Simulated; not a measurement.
## Charge state 0 of H_i (bond centre, by S) in MgSc2S4 (Fd-3m)

Aim: the structure, spin and electronic states of H_i (bond centre, by S) in MgSc2S4 (Fd-3m) with charge 0. The model is a cell of 56 host atoms with 1 H put in.

Program: an electronic-structure code. Level of theory: plane-wave PAW DFT, PBEsol; relaxation and single points of a defect supercell. Results are calculated unless marked as measured.

**1. The structure**

The cell holds 57 atoms: 8 Mg, 16 Sc, 32 S and 1 H. Its edges and angles: a = 10.581 Å, b = 10.581 Å, c = 10.581 Å, α = 90.0°, β = 90.0°, γ = 90.0°. It derives from MgSc2S4 (space group Fd-3m). Nearest the centre at fractional (0.316, 0.684, 0.684): H57 at 0.00 Å, Mg6 at 1.22 Å, S26 at 1.22 Å, S42 at 3.07 Å, S38 at 3.07 Å, S54 at 3.07 Å, Sc12 at 3.38 Å, Sc13 at 3.38 Å.

Screening for the image-charge correction: ε∞ = 6.61, ε0 = 15.67, computed on the host (DFPT, PBEsol).

The cell's shortest repeat is 10.6 Å.

Spin is on, and the cell's moment is fixed at 1 μB.

**2. Geometry, PBEsol**

Random displacements of about 0.05 Å break the site symmetry at the start, so that the relaxation can reach a distorted minimum if there is one. Forces are taken at one point at (¼, ¼, ¼). The electron count is odd, so at least one spin is unpaired; this run locks the moment at 1 μB.

File q0_M1.relax/input.yaml:

```yaml
crystal:
  lattice:
    - [10.58071308, 0.0, 0.0]
    - [0.0, 10.58071308, 0.0]
    - [0.0, 0.0, 10.58071308]
  atoms:
    - { symbol: Mg, position: [0.0, 0.0, 0.0] }
    - { symbol: Mg, position: [0.0, 0.5, 0.5] }
    - { symbol: Mg, position: [0.5, 0.0, 0.5] }
    - { symbol: Mg, position: [0.5, 0.5, 0.0] }
    - { symbol: Mg, position: [0.25, 0.25, 0.25] }
    - { symbol: Mg, position: [0.25, 0.75, 0.75] }
    - { symbol: Mg, position: [0.75, 0.25, 0.75] }
    - { symbol: Mg, position: [0.75, 0.75, 0.25] }
    - { symbol: Sc, position: [0.125, 0.125, 0.625] }
    - { symbol: Sc, position: [0.125, 0.625, 0.125] }
    - { symbol: Sc, position: [0.625, 0.125, 0.125] }
    - { symbol: Sc, position: [0.625, 0.625, 0.625] }
    - { symbol: Sc, position: [0.375, 0.375, 0.625] }
    - { symbol: Sc, position: [0.375, 0.875, 0.125] }
    - { symbol: Sc, position: [0.875, 0.375, 0.125] }
    - { symbol: Sc, position: [0.875, 0.875, 0.625] }
    - { symbol: Sc, position: [0.375, 0.125, 0.875] }
    - { symbol: Sc, position: [0.375, 0.625, 0.375] }
    - { symbol: Sc, position: [0.875, 0.125, 0.375] }
    - { symbol: Sc, position: [0.875, 0.625, 0.875] }
    - { symbol: Sc, position: [0.125, 0.375, 0.875] }
    - { symbol: Sc, position: [0.125, 0.875, 0.375] }
    - { symbol: Sc, position: [0.625, 0.375, 0.375] }
    - { symbol: Sc, position: [0.625, 0.875, 0.875] }
    - { symbol: S, position: [0.38308278, 0.11691722, 0.11691722] }
    - { symbol: S, position: [0.38308278, 0.61691722, 0.61691722] }
    - { symbol: S, position: [0.88308278, 0.11691722, 0.61691722] }
    - { symbol: S, position: [0.88308278, 0.61691722, 0.11691722] }
    - { symbol: S, position: [0.36691722, 0.36691722, 0.86691722] }
    - { symbol: S, position: [0.36691722, 0.86691722, 0.36691722] }
    - { symbol: S, position: [0.86691722, 0.36691722, 0.36691722] }
    - { symbol: S, position: [0.86691722, 0.86691722, 0.86691722] }
    - { symbol: S, position: [0.36691722, 0.13308278, 0.63308278] }
    - { symbol: S, position: [0.36691722, 0.63308278, 0.13308278] }
    - { symbol: S, position: [0.86691722, 0.13308278, 0.13308278] }
    - { symbol: S, position: [0.86691722, 0.63308278, 0.63308278] }
    - { symbol: S, position: [0.11691722, 0.11691722, 0.38308278] }
    - { symbol: S, position: [0.11691722, 0.61691722, 0.88308278] }
    - { symbol: S, position: [0.61691722, 0.11691722, 0.88308278] }
    - { symbol: S, position: [0.61691722, 0.61691722, 0.38308278] }
    - { symbol: S, position: [0.38308278, 0.38308278, 0.38308278] }
    - { symbol: S, position: [0.38308278, 0.88308278, 0.88308278] }
    - { symbol: S, position: [0.88308278, 0.38308278, 0.88308278] }
    - { symbol: S, position: [0.88308278, 0.88308278, 0.38308278] }
    - { symbol: S, position: [0.13308278, 0.36691722, 0.63308278] }
    - { symbol: S, position: [0.13308278, 0.86691722, 0.13308278] }
    - { symbol: S, position: [0.63308278, 0.36691722, 0.13308278] }
    - { symbol: S, position: [0.63308278, 0.86691722, 0.63308278] }
    - { symbol: S, position: [0.13308278, 0.13308278, 0.86691722] }
    - { symbol: S, position: [0.13308278, 0.63308278, 0.36691722] }
    - { symbol: S, position: [0.63308278, 0.13308278, 0.36691722] }
    - { symbol: S, position: [0.63308278, 0.63308278, 0.86691722] }
    - { symbol: S, position: [0.11691722, 0.38308278, 0.11691722] }
    - { symbol: S, position: [0.11691722, 0.88308278, 0.61691722] }
    - { symbol: S, position: [0.61691722, 0.38308278, 0.61691722] }
    - { symbol: S, position: [0.61691722, 0.88308278, 0.11691722] }
  supercell: [1, 1, 1]
  defects:
    - { interstitial: { symbol: H, position: [0.316325, 0.683675, 0.683675] } }
basis:
  ecutwfc: 420
  xc_grid: 2
hamiltonian:
  xc: pbesol
kpoints:
  mp_grid: { grid: [1, 1, 1], shift: [0.25, 0.25, 0.25] }
magnetization:
  spin_polarized: true
  initial_magnetization: 1
  spin_locking: { lock_magnetization: hard }
scf:
  occupations: { method: fixed }
  max_iter: 60
output:
  forces: true
  charged_corrections: { epsilon: 6.61, static_epsilon: 15.67 }
relax:
  f_tol: 0.02
  max_steps: 80
  random_displacement: { amplitude: 0.05, seed: 3900 }
checkpoint:
  write: "../q0_M1.relax.run"
  compress: false
  write_wavefunctions: true
  write_every: 100000
```

Command:

```console
> dft run input.yaml --threads 4 --pin off --max-ram 7536MiB --backend cpu --events-out ev --progress --plain --runs-dir out
```

Numbers of over 12 decimals in the logs are rounded to 6 here.

Log:

```text
[... repeated set-up lines and file paths are left out, and long positions are rounded to six places ...]
Engine: dft, aarch64-unknown-linux-gnu
Pseudopotentials: kind: paw
Pseudopotential: Mg, paw, valence charge 10, recommended cutoff 420 eV (normal), Mg.paw
Pseudopotential: Sc, paw, valence charge 11, recommended cutoff 420 eV (normal), Sc.paw
Pseudopotential: S, paw, valence charge 6, recommended cutoff 420 eV (normal), S.paw
Pseudopotential: H, paw, valence charge 1, recommended cutoff 420 eV (normal), H.paw
Functional definition: PBEsol
  exchange = pbesol_x
  correlation = pbesol_c
Crystal: 57 atoms, lattice volume = 1184.527 Å³
Basis set: ecut = 420 eV, 23031 PW (Γ), exchange–correlation on 144×144×144 points (8 copies of the dense FFT grid, shifted against one another)
Bands: 282, of which v1, the nominal top of the filled ones, is band 225 counted from 1 (224 counted from 0)
Symmetry: 1 space group operations
k-points: 1
Non-local potential: Mg, projectors of the file, l = 0: 3, l = 1: 2, l = 2: 1
Non-local potential: Sc, projectors of the file, l = 0: 3, l = 1: 2, l = 2: 3, l = 3: 1
Non-local potential: S, projectors of the file, l = 0: 2, l = 1: 2, l = 2: 2
Non-local potential: H, projectors of the file, l = 0: 2, l = 1: 1
PAW form: soft (Blöchl's): semilocal exchange-correlation on the pseudo side does not see the compensation charge
PAW frozen core: Mg, regenerated for the run's functional, and the local potential with it (the file was generated under x = pbe(κ = 0.804, μ = 0.219515), c = pbe(β = 0.066725))
PAW frozen core: Sc, regenerated for the run's functional, and the local potential with it (the file was generated under x = pbe(κ = 0.804, μ = 0.219515), c = pbe(β = 0.066725))
PAW frozen core: S, regenerated for the run's functional, and the local potential with it (the file was generated under x = pbe(κ = 0.804, μ = 0.219515), c = pbe(β = 0.066725))
PAW one-centre angular grid: Mg, 110 points (default); XC on 64 Gauss nodes
PAW one-centre angular grid: Sc, 590 points (default); XC on 64 Gauss nodes
PAW one-centre angular grid: S, 110 points (default); XC on 64 Gauss nodes
PAW one-centre angular grid: H, 110 points (default); XC on 64 Gauss nodes
Initial density: superposition of atomic densities (chi_scale 0.1, normalization cell, long waves kept (reshape's long-wave potential 0.03 eV rms))
Starting moments: Σ|m| = 1 μB on 57 of 57 sites
Initial wavefunctions: pseudopotential atomic-orbital guess
Functional: x = pbesol(κ = 0.804, μ = 0.123457), c = pbesol(β = 0.046)
SCF iter   1: F=—  HF=-77515.602823 eV  |F-HF|=—  |Δ(HF+E_count)|=         —  Δρ=2.00e-2 (↑1.98e-2 ↓2.00e-2)  dr2=4.00e1  dr2_m=1.46e-2  M=1.000 μB ∫|m|=1.003 μB  β_m=0.30  ethr=3.10e-3  ⟨swp⟩=3.0  Hψ=1558  notcnv=0  defer=106
preconditioner: auto → Resta (q_TF=auto, 2.321 Å⁻¹)  ε∞=6.8  [insulator: Δε(μ)=0.061 eV  Ē_g=7.155 eV  n_scr=250 (ndim 8)  ℏωp=17.3 eV  f_vac=0.000  ε∞_Penn≈6.8]
spin=Collinear: Resta preconditioning applied to the charge; magnetization (m = ρ↑ − ρ↓) channel mixes plain (no charge-response kernel on spin).
SCF iter   2: F=—  HF=-77510.583687 eV  |F-HF|=—  |Δ(HF+E_count)|=    5.02e0  Δρ=1.33e-2 (↑1.30e-2 ↓1.33e-2)  dr2=1.59e1  dr2_m=9.29e-3  M=1.000 μB ∫|m|=1.006 μB  β_m=0.54  ethr=3.10e-3  ⟨swp⟩=3.5  Hψ=869  notcnv=0  defer=106
SCF iter   3: F=—  HF=-77507.452280 eV  |F-HF|=—  |Δ(HF+E_count)|=    3.13e0  Δρ=4.15e-3 (↑4.09e-3 ↓4.15e-3)  dr2=1.45e0  dr2_m=7.92e-4  M=1.000 μB ∫|m|=1.043 μB  β_m=0.60  ethr=3.10e-3  ⟨swp⟩=2.5  Hψ=729  notcnv=0  defer=107
SCF iter   4: F=—  HF=-77507.301212 eV  |F-HF|=—  |Δ(HF+E_count)|=   1.51e-1  Δρ=1.43e-3 (↑1.43e-3 ↓1.38e-3)  dr2=1.35e-1  dr2_m=4.07e-4  M=1.000 μB ∫|m|=1.073 μB  β_m=0.80  ethr=3.23e-4  ⟨swp⟩=3.0  Hψ=796  notcnv=0  defer=110
SCF iter   5: F=—  HF=-77507.340352 eV  |F-HF|=—  |Δ(HF+E_count)|=   3.91e-2  Δρ=7.39e-4 (↑7.39e-4 ↓5.17e-4)  dr2=3.69e-2  dr2_m=3.87e-4  M=1.000 μB ∫|m|=1.082 μB  β_m=0.75  ethr=3.00e-5  ⟨swp⟩=3.5  Hψ=820  notcnv=0  defer=111
SCF iter   6: F=—  HF=-77507.342875 eV  |F-HF|=—  |Δ(HF+E_count)|=   2.52e-3  Δρ=2.62e-4 (↑2.62e-4 ↓2.39e-4)  dr2=4.32e-3  dr2_m=1.43e-5  M=1.000 μB ∫|m|=1.085 μB  β_m=0.87  ethr=8.22e-6  ⟨swp⟩=3.5  Hψ=965  notcnv=0  defer=111
SCF iter   7: F=—  HF=-77507.348128 eV  |F-HF|=—  |Δ(HF+E_count)|=   5.25e-3  Δρ=1.01e-4 (↑1.01e-4 ↓8.85e-5)  dr2=7.25e-4  dr2_m=3.59e-6  M=1.000 μB ∫|m|=1.085 μB  β_m=0.82  ethr=9.62e-7  ⟨swp⟩=2.0  Hψ=846  notcnv=0  defer=111
SCF iter   8: F=—  HF=-77507.348421 eV  |F-HF|=—  |Δ(HF+E_count)|=   2.93e-4  Δρ=3.57e-5 (↑3.57e-5 ↓3.35e-5)  dr2=9.00e-5  dr2_m=3.62e-7  M=1.000 μB ∫|m|=1.084 μB  β_m=0.87  ethr=1.62e-7  ⟨swp⟩=2.0  Hψ=817  notcnv=0  defer=111
SCF iter   9: F=—  HF=-77507.348475 eV  |F-HF|=—  |Δ(HF+E_count)|=   5.45e-5  Δρ=1.25e-5 (↑1.25e-5 ↓9.96e-6)  dr2=8.61e-6  dr2_m=6.85e-8  M=1.000 μB ∫|m|=1.084 μB  β_m=0.83  ethr=2.23e-9  ⟨swp⟩=3.0  Hψ=1836  notcnv=0
SCF iter  10: F=-77507.348479 eV  HF=-77507.348479 eV  |F-HF|=2.23e-7  |Δ(HF+E_count)|=   3.88e-6  Δρ=5.54e-6 (↑5.54e-6 ↓4.26e-6)  dr2=1.78e-6  dr2_m=1.63e-8  M=1.000 μB ∫|m|=1.084 μB  ethr=1.92e-9  ⟨swp⟩=3.5  Hψ=1359  notcnv=0
SCF 1 converged in 10 iterations: F = -77507.348479 eV  dr2 = 1.78e-6
  greatest PAW one-centre occupation: 1.000 electrons in one spin orbital (limit 2), on the Mg atom at site 5 (counted from 0), in its partial waves of l = 1
relax step   1: F+E_penalty+E_count = -77507.34847910 eV  Δ(F+E_penalty+E_count) = +0.000e0 eV  max|allowed force component| = 5.338e0 eV/Å  Δτ_max = 0.0000 Å  (10 SCF iters, dr2 threshold 1.00e-5 eV, accepted)
[... the SCF cycles and remarks between the steps are left out from here to the last step ...]
relax step   2: F+E_penalty+E_count = -77509.23683513 eV  Δ(F+E_penalty+E_count) = -1.888e0 eV  max|allowed force component| = 3.191e0 eV/Å  Δτ_max = 0.1596 Å  (6 SCF iters, dr2 threshold 1.00e-4 eV, accepted)
relax step   3: F+E_penalty+E_count = -77510.17464071 eV  Δ(F+E_penalty+E_count) = -9.378e-1 eV  max|allowed force component| = 2.062e0 eV/Å  Δτ_max = 0.2000 Å  (6 SCF iters, dr2 threshold 1.00e-4 eV, accepted)
relax step   4: F+E_penalty+E_count = -77510.68765953 eV  Δ(F+E_penalty+E_count) = -5.130e-1 eV  max|allowed force component| = 9.398e-1 eV/Å  Δτ_max = 0.1967 Å  (5 SCF iters, dr2 threshold 1.00e-4 eV, accepted)
relax step   5: F+E_penalty+E_count = -77510.85051629 eV  Δ(F+E_penalty+E_count) = -1.629e-1 eV  max|allowed force component| = 5.301e-1 eV/Å  Δτ_max = 0.2000 Å  (5 SCF iters, dr2 threshold 1.00e-4 eV, accepted)
relax step   6: F+E_penalty+E_count = -77510.94684585 eV  Δ(F+E_penalty+E_count) = -9.633e-2 eV  max|allowed force component| = 4.166e-1 eV/Å  Δτ_max = 0.1973 Å  (5 SCF iters, dr2 threshold 5.84e-5 eV, accepted)
relax step   7: F+E_penalty+E_count = -77511.00547940 eV  Δ(F+E_penalty+E_count) = -5.863e-2 eV  max|allowed force component| = 4.147e-1 eV/Å  Δτ_max = 0.1492 Å  (5 SCF iters, dr2 threshold 5.52e-5 eV, accepted)
relax step   8: F+E_penalty+E_count = -77511.09237042 eV  Δ(F+E_penalty+E_count) = -8.689e-2 eV  max|allowed force component| = 2.218e-1 eV/Å  Δτ_max = 0.1949 Å  (5 SCF iters, dr2 threshold 1.00e-4 eV, accepted)
relax step   9: F+E_penalty+E_count = -77511.17463464 eV  Δ(F+E_penalty+E_count) = -8.226e-2 eV  max|allowed force component| = 1.721e-1 eV/Å  Δτ_max = 0.1951 Å  (6 SCF iters, dr2 threshold 1.41e-5 eV, accepted)
relax step  10: F+E_penalty+E_count = -77511.25088538 eV  Δ(F+E_penalty+E_count) = -7.625e-2 eV  max|allowed force component| = 1.696e-1 eV/Å  Δτ_max = 0.1951 Å  (6 SCF iters, dr2 threshold 8.47e-6 eV, accepted)
relax step  11: F+E_penalty+E_count = -77511.29862327 eV  Δ(F+E_penalty+E_count) = -4.774e-2 eV  max|allowed force component| = 1.525e-1 eV/Å  Δτ_max = 0.1950 Å  (6 SCF iters, dr2 threshold 1.73e-5 eV, accepted)
relax step  12: F+E_penalty+E_count = -77511.31040062 eV  Δ(F+E_penalty+E_count) = -1.178e-2 eV  max|allowed force component| = 1.076e-1 eV/Å  Δτ_max = 0.2000 Å  (5 SCF iters, dr2 threshold 1.88e-5 eV, accepted)
relax step  13: F+E_penalty+E_count = -77511.31441918 eV  Δ(F+E_penalty+E_count) = -4.019e-3 eV  max|allowed force component| = 1.694e-1 eV/Å  Δτ_max = 0.1931 Å  (6 SCF iters, dr2 threshold 5.77e-6 eV, accepted)
relax step  14: F+E_penalty+E_count = -77511.31976877 eV  Δ(F+E_penalty+E_count) = -5.350e-3 eV  max|allowed force component| = 5.422e-2 eV/Å  Δτ_max = 0.0353 Å  (4 SCF iters, dr2 threshold 1.43e-5 eV, accepted)
SCF iter   1: F=—  HF=-77511.319505 eV  |F-HF|=—  |Δ(HF+E_count)|=         —  Δρ=2.05e-4 (↑2.02e-4 ↓2.05e-4)  dr2=1.96e-3  dr2_m=4.39e-6  M=1.000 μB ∫|m|=1.085 μB  β_m=0.30  ethr=4.18e-6  ⟨swp⟩=5.0  Hψ=1365  notcnv=0  defer=111
SCF iter   2: F=—  HF=-77511.319306 eV  |F-HF|=—  |Δ(HF+E_count)|=   1.99e-4  Δρ=1.44e-4 (↑1.39e-4 ↓1.44e-4)  dr2=7.04e-4  dr2_m=1.58e-6  M=1.000 μB ∫|m|=1.085 μB  β_m=0.54  ethr=4.36e-7  ⟨swp⟩=1.5  Hψ=601  notcnv=0  defer=110
SCF iter   3: F=—  HF=-77511.319236 eV  |F-HF|=—  |Δ(HF+E_count)|=   7.07e-5  Δρ=3.76e-5 (↑3.62e-5 ↓3.76e-5)  dr2=4.53e-5  dr2_m=1.13e-7  M=1.000 μB ∫|m|=1.085 μB  β_m=0.62  ethr=1.57e-7  ⟨swp⟩=2.0  Hψ=861  notcnv=0  defer=104
SCF iter   4: F=—  HF=-77511.320141 eV  |F-HF|=—  |Δ(HF+E_count)|=   9.05e-4  Δρ=7.16e-6 (↑7.16e-6 ↓6.76e-6)  dr2=3.06e-6  dr2_m=1.94e-8  M=1.000 μB ∫|m|=1.085 μB  β_m=0.74  ethr=1.01e-8  ⟨swp⟩=2.5  Hψ=906  notcnv=0  defer=104
SCF iter   5: F=—  HF=-77511.320141 eV  |F-HF|=—  |Δ(HF+E_count)|=   5.55e-7  Δρ=2.99e-6 (↑2.99e-6 ↓2.71e-6)  dr2=6.85e-7  dr2_m=1.59e-9  M=1.000 μB ∫|m|=1.085 μB  β_m=0.76  ethr=6.81e-10  ⟨swp⟩=2.0  Hψ=861  notcnv=0  defer=104
SCF iter   6: F=-77511.320142 eV  HF=-77511.320142 eV  |F-HF|=6.29e-9  |Δ(HF+E_count)|=   3.39e-8  Δρ=1.08e-6 (↑1.08e-6 ↓1.00e-6)  dr2=9.87e-8  dr2_m=1.76e-10  M=1.000 μB ∫|m|=1.085 μB  ethr=2.23e-11  ⟨swp⟩=2.0  Hψ=1833  notcnv=0
SCF 15 converged in 6 iterations: F = -77511.320142 eV  dr2 = 9.87e-8
relax step  15: F+E_penalty+E_count = -77511.32014152 eV  Δ(F+E_penalty+E_count) = -3.727e-4 eV  max|allowed force component| = 1.752e-2 eV/Å  Δτ_max = 0.0146 Å  (6 SCF iters, accepted)
NSCF: frozen V_eff on 1 k-points
the band table was solved once a step of the walk had ended and its energy, with any forces and stress, was formed, with the checks that follow a solve (2388 applications of the Hamiltonian). They found nothing against the state; [...]
SCF converged after 6 iterations
Stability checked in part: among states of this total moment the steps that led to this state did not find it unstable. No probe was made; neither looks for a lower state of another moment (fixed_total_moment; see scf.lower_state_search)
Magnetization: 1.0000 μB (225.0000 up, 224.0000 down)
Absolute magnetization: 1.0852 μB (∫|ρ↑−ρ↓|, with the PAW one-centre terms)
Spin contamination: 0.0004 ħ² per cell (⟨S²⟩ above its minimum at these occupations)
Per-site moments (μB) at R_I (Å): [(0.00448401, 0.962660), (0.00770637, 1.004600), (0.00703837, 1.003976), [... 54 left out ...]
Free energy (F): -77511.320142 eV
Harris-Foulkes:  -77511.320142 eV  (|F-HF|=6.29e-9)
Internal energy: -77511.320142 eV  (E = F + TS)
E sigma→0 (E₀):  -77511.320142 eV
Fermi energy:    7.735686 (↑ 7.735686, ↓ 5.797291) eV
--- Per-component energies (eV) ---
  E_band       = -5810.912884
  E_kinetic    = 8256.265583
  E_local      = -33614.890423  (includes V_loc(G=0)·N_el)
  E_nonlocal   = 2978.376709
  E_hartree    = 11993.658815
  E_xc         = -5006.504482
  E_vxc        = -5212.802133  (∫ρ·V_xc dr)
  E_paw        = -35842.408330  (= ΣΔE_a)
  E_vpaw       = -2205.180887  (= ΣTr[D̂ρ^β])
  E_aug_tail   = -0.000914  (compensation charges beyond the density's cutoff)
  E_ewald      = -26280.334777
  E_core_change = 4.517676  (= ΣΔE_core)
  E_smearing   = -0.000000  (= −TS)
  E_closure    = -0.000000  (closes the sum)
  Σ components = -77511.320142   (vs F -77511.320142, Δ=0.00e0)
--- Forces (eV/Å), atoms counted from 1 ---
  atom   1  Mg    -0.00593003     0.00630094     0.00548350
  atom   2  Mg     0.00331580     0.00272504     0.00251924
  [... 3 atoms left out ...]
  atom   6  Mg    -0.00097181     0.00003126    -0.00563077
  [... 5 atoms left out ...]
  atom  12  Sc     0.00083395    -0.00399990    -0.00421188
  atom  13  Sc     0.00254107     0.00215667    -0.00170717
  [... 4 atoms left out ...]
  atom  18  Sc     0.00003848     0.00059569     0.00553146
  [... 7 atoms left out ...]
  atom  26  S     -0.00258151     0.00610511     0.00640517
  [... 11 atoms left out ...]
  atom  38  S     -0.00262469     0.00686021     0.00820488
  [... 3 atoms left out ...]
  atom  42  S      0.00055076     0.00245577     0.00523345
  [... 2 atoms left out ...]
  atom  45  S     -0.00847264    -0.00594547     0.00584701
  [... 8 atoms left out ...]
  atom  54  S     -0.00517240     0.00960936     0.00836045
  [... 2 atoms left out ...]
  atom  57  H      0.00413796    -0.00512438    -0.00550339
  max |Σ_I F_I| component: 5.22e-5 eV/Å
--- Band table (eV) ---
  k-point 0 ↑: bands = ["-68.9241", "-68.4636", "-68.3584", "-68.3584", [... 274 left out ...] "10.1356", "10.1494", "10.1844", "10.1864"]
  k-point 0 ↓: bands = ["-68.9227", "-68.4612", "-68.3551", "-68.3551", [... 274 left out ...] "10.1563", "10.1671", "10.2037", "10.2049"]
--- Relaxed structure (15 steps of the walk, 15 accepted, 0 SCFs on fresh bases) ---
  F+E_penalty+E_count = -77511.32014152 eV   max|allowed force component| = 1.752e-2 eV/Å
  atoms:
    - { symbol: Mg, position: [-0.011382, 0.011171, 0.011200] }
    - { symbol: Mg, position: [0.004872, 0.498199, 0.498238] }
    [... 3 atoms left out ...]
    - { symbol: Mg, position: [0.154887, 0.843795, 0.844002] }
    [... 5 atoms left out ...]
    - { symbol: Sc, position: [0.633834, 0.625455, 0.625519] }
    - { symbol: Sc, position: [0.373935, 0.364960, 0.625574] }
    [... 4 atoms left out ...]
    - { symbol: Sc, position: [0.374065, 0.625377, 0.365109] }
    [... 7 atoms left out ...]
    - { symbol: S, position: [0.387209, 0.611723, 0.611858] }
    [... 11 atoms left out ...]
    - { symbol: S, position: [0.122885, 0.612969, 0.876451] }
    [... 3 atoms left out ...]
    - { symbol: S, position: [0.385856, 0.876400, 0.876475] }
    [... 2 atoms left out ...]
    - { symbol: S, position: [0.133292, 0.361118, 0.632195] }
    [... 8 atoms left out ...]
    - { symbol: S, position: [0.122910, 0.876347, 0.613100] }
    [... 2 atoms left out ...]
    - { symbol: H, position: [0.311921, 0.686257, 0.686118] }
```

Run time: 6.3 min. Hardware: 4 threads of Arm Neoverse V1, shared host; peak memory 3.5 GiB.

The steps of the relaxation:

| step | energy less that of the first step (eV) | largest force component (eV/Å) |
| --- | --- | --- |
| 1 | 0.0000 | 5.3380 |
| 2 | -1.8884 | 3.1910 |
| 3 | -2.8262 | 2.0625 |
| 4 | -3.3392 | 0.9398 |
| 5 | -3.5020 | 0.5301 |
| 6 | -3.5984 | 0.4166 |
| 7 | -3.6570 | 0.4147 |
| 8 | -3.7439 | 0.2218 |
| 9 | -3.8262 | 0.1721 |
| 10 | -3.9024 | 0.1696 |
| 11 | -3.9501 | 0.1525 |
| 12 | -3.9619 | 0.1076 |
| 13 | -3.9659 | 0.1694 |
| 14 | -3.9713 | 0.0542 |
| 15 | -3.9717 | 0.0175 |

The atoms that moved most (Å, from the sites as typed, ahead of the random displacement, the mean shift of all atoms taken out):

| atom | dx | dy | dz | length |
| --- | --- | --- | --- | --- |
| Mg6 | -1.004 | 0.997 | 0.998 | 1.731 |
| Mg1 | -0.118 | 0.122 | 0.122 | 0.209 |
| S32 | 0.187 | -0.020 | -0.021 | 0.189 |
| S49 | 0.021 | -0.173 | -0.018 | 0.175 |
| S46 | 0.020 | -0.017 | -0.173 | 0.175 |
| S35 | -0.058 | 0.061 | 0.061 | 0.104 |
| Sc13 | -0.009 | -0.102 | 0.009 | 0.103 |
| Sc18 | -0.008 | 0.008 | -0.101 | 0.102 |

The largest force component ends at 0.0175 eV/Å, within the tolerance of 0.02 eV/Å. The energy fell by 3.97 eV, counted from the randomly displaced start.

Neighbours of H57 at the end:

```
atom  distance (Å)
 S26         1.369
 Mg6         2.886
 S54         2.940
 S38         2.942
 S42         2.952
Sc18         3.519
Sc13         3.521
Sc12         3.525
```

(Continued in part 2 of 2.)

[Logs are printed without paths, hosts, clocks, repeated set-up lines and the standing remarks that a program may print on its own settings, such as how far it seeks lower states.]

[Hosts, paths, dates, database ids (printed as entryN), source tags and the programs' standing remarks are cut or masked in the printed files.]

[A defect's name tells the site on which it was built; relaxed atoms can leave that site.]

[For some hosts the program warned that the k-mesh of the response run may be too coarse for force constants and the static dielectric constant; such warnings are not shown here.]
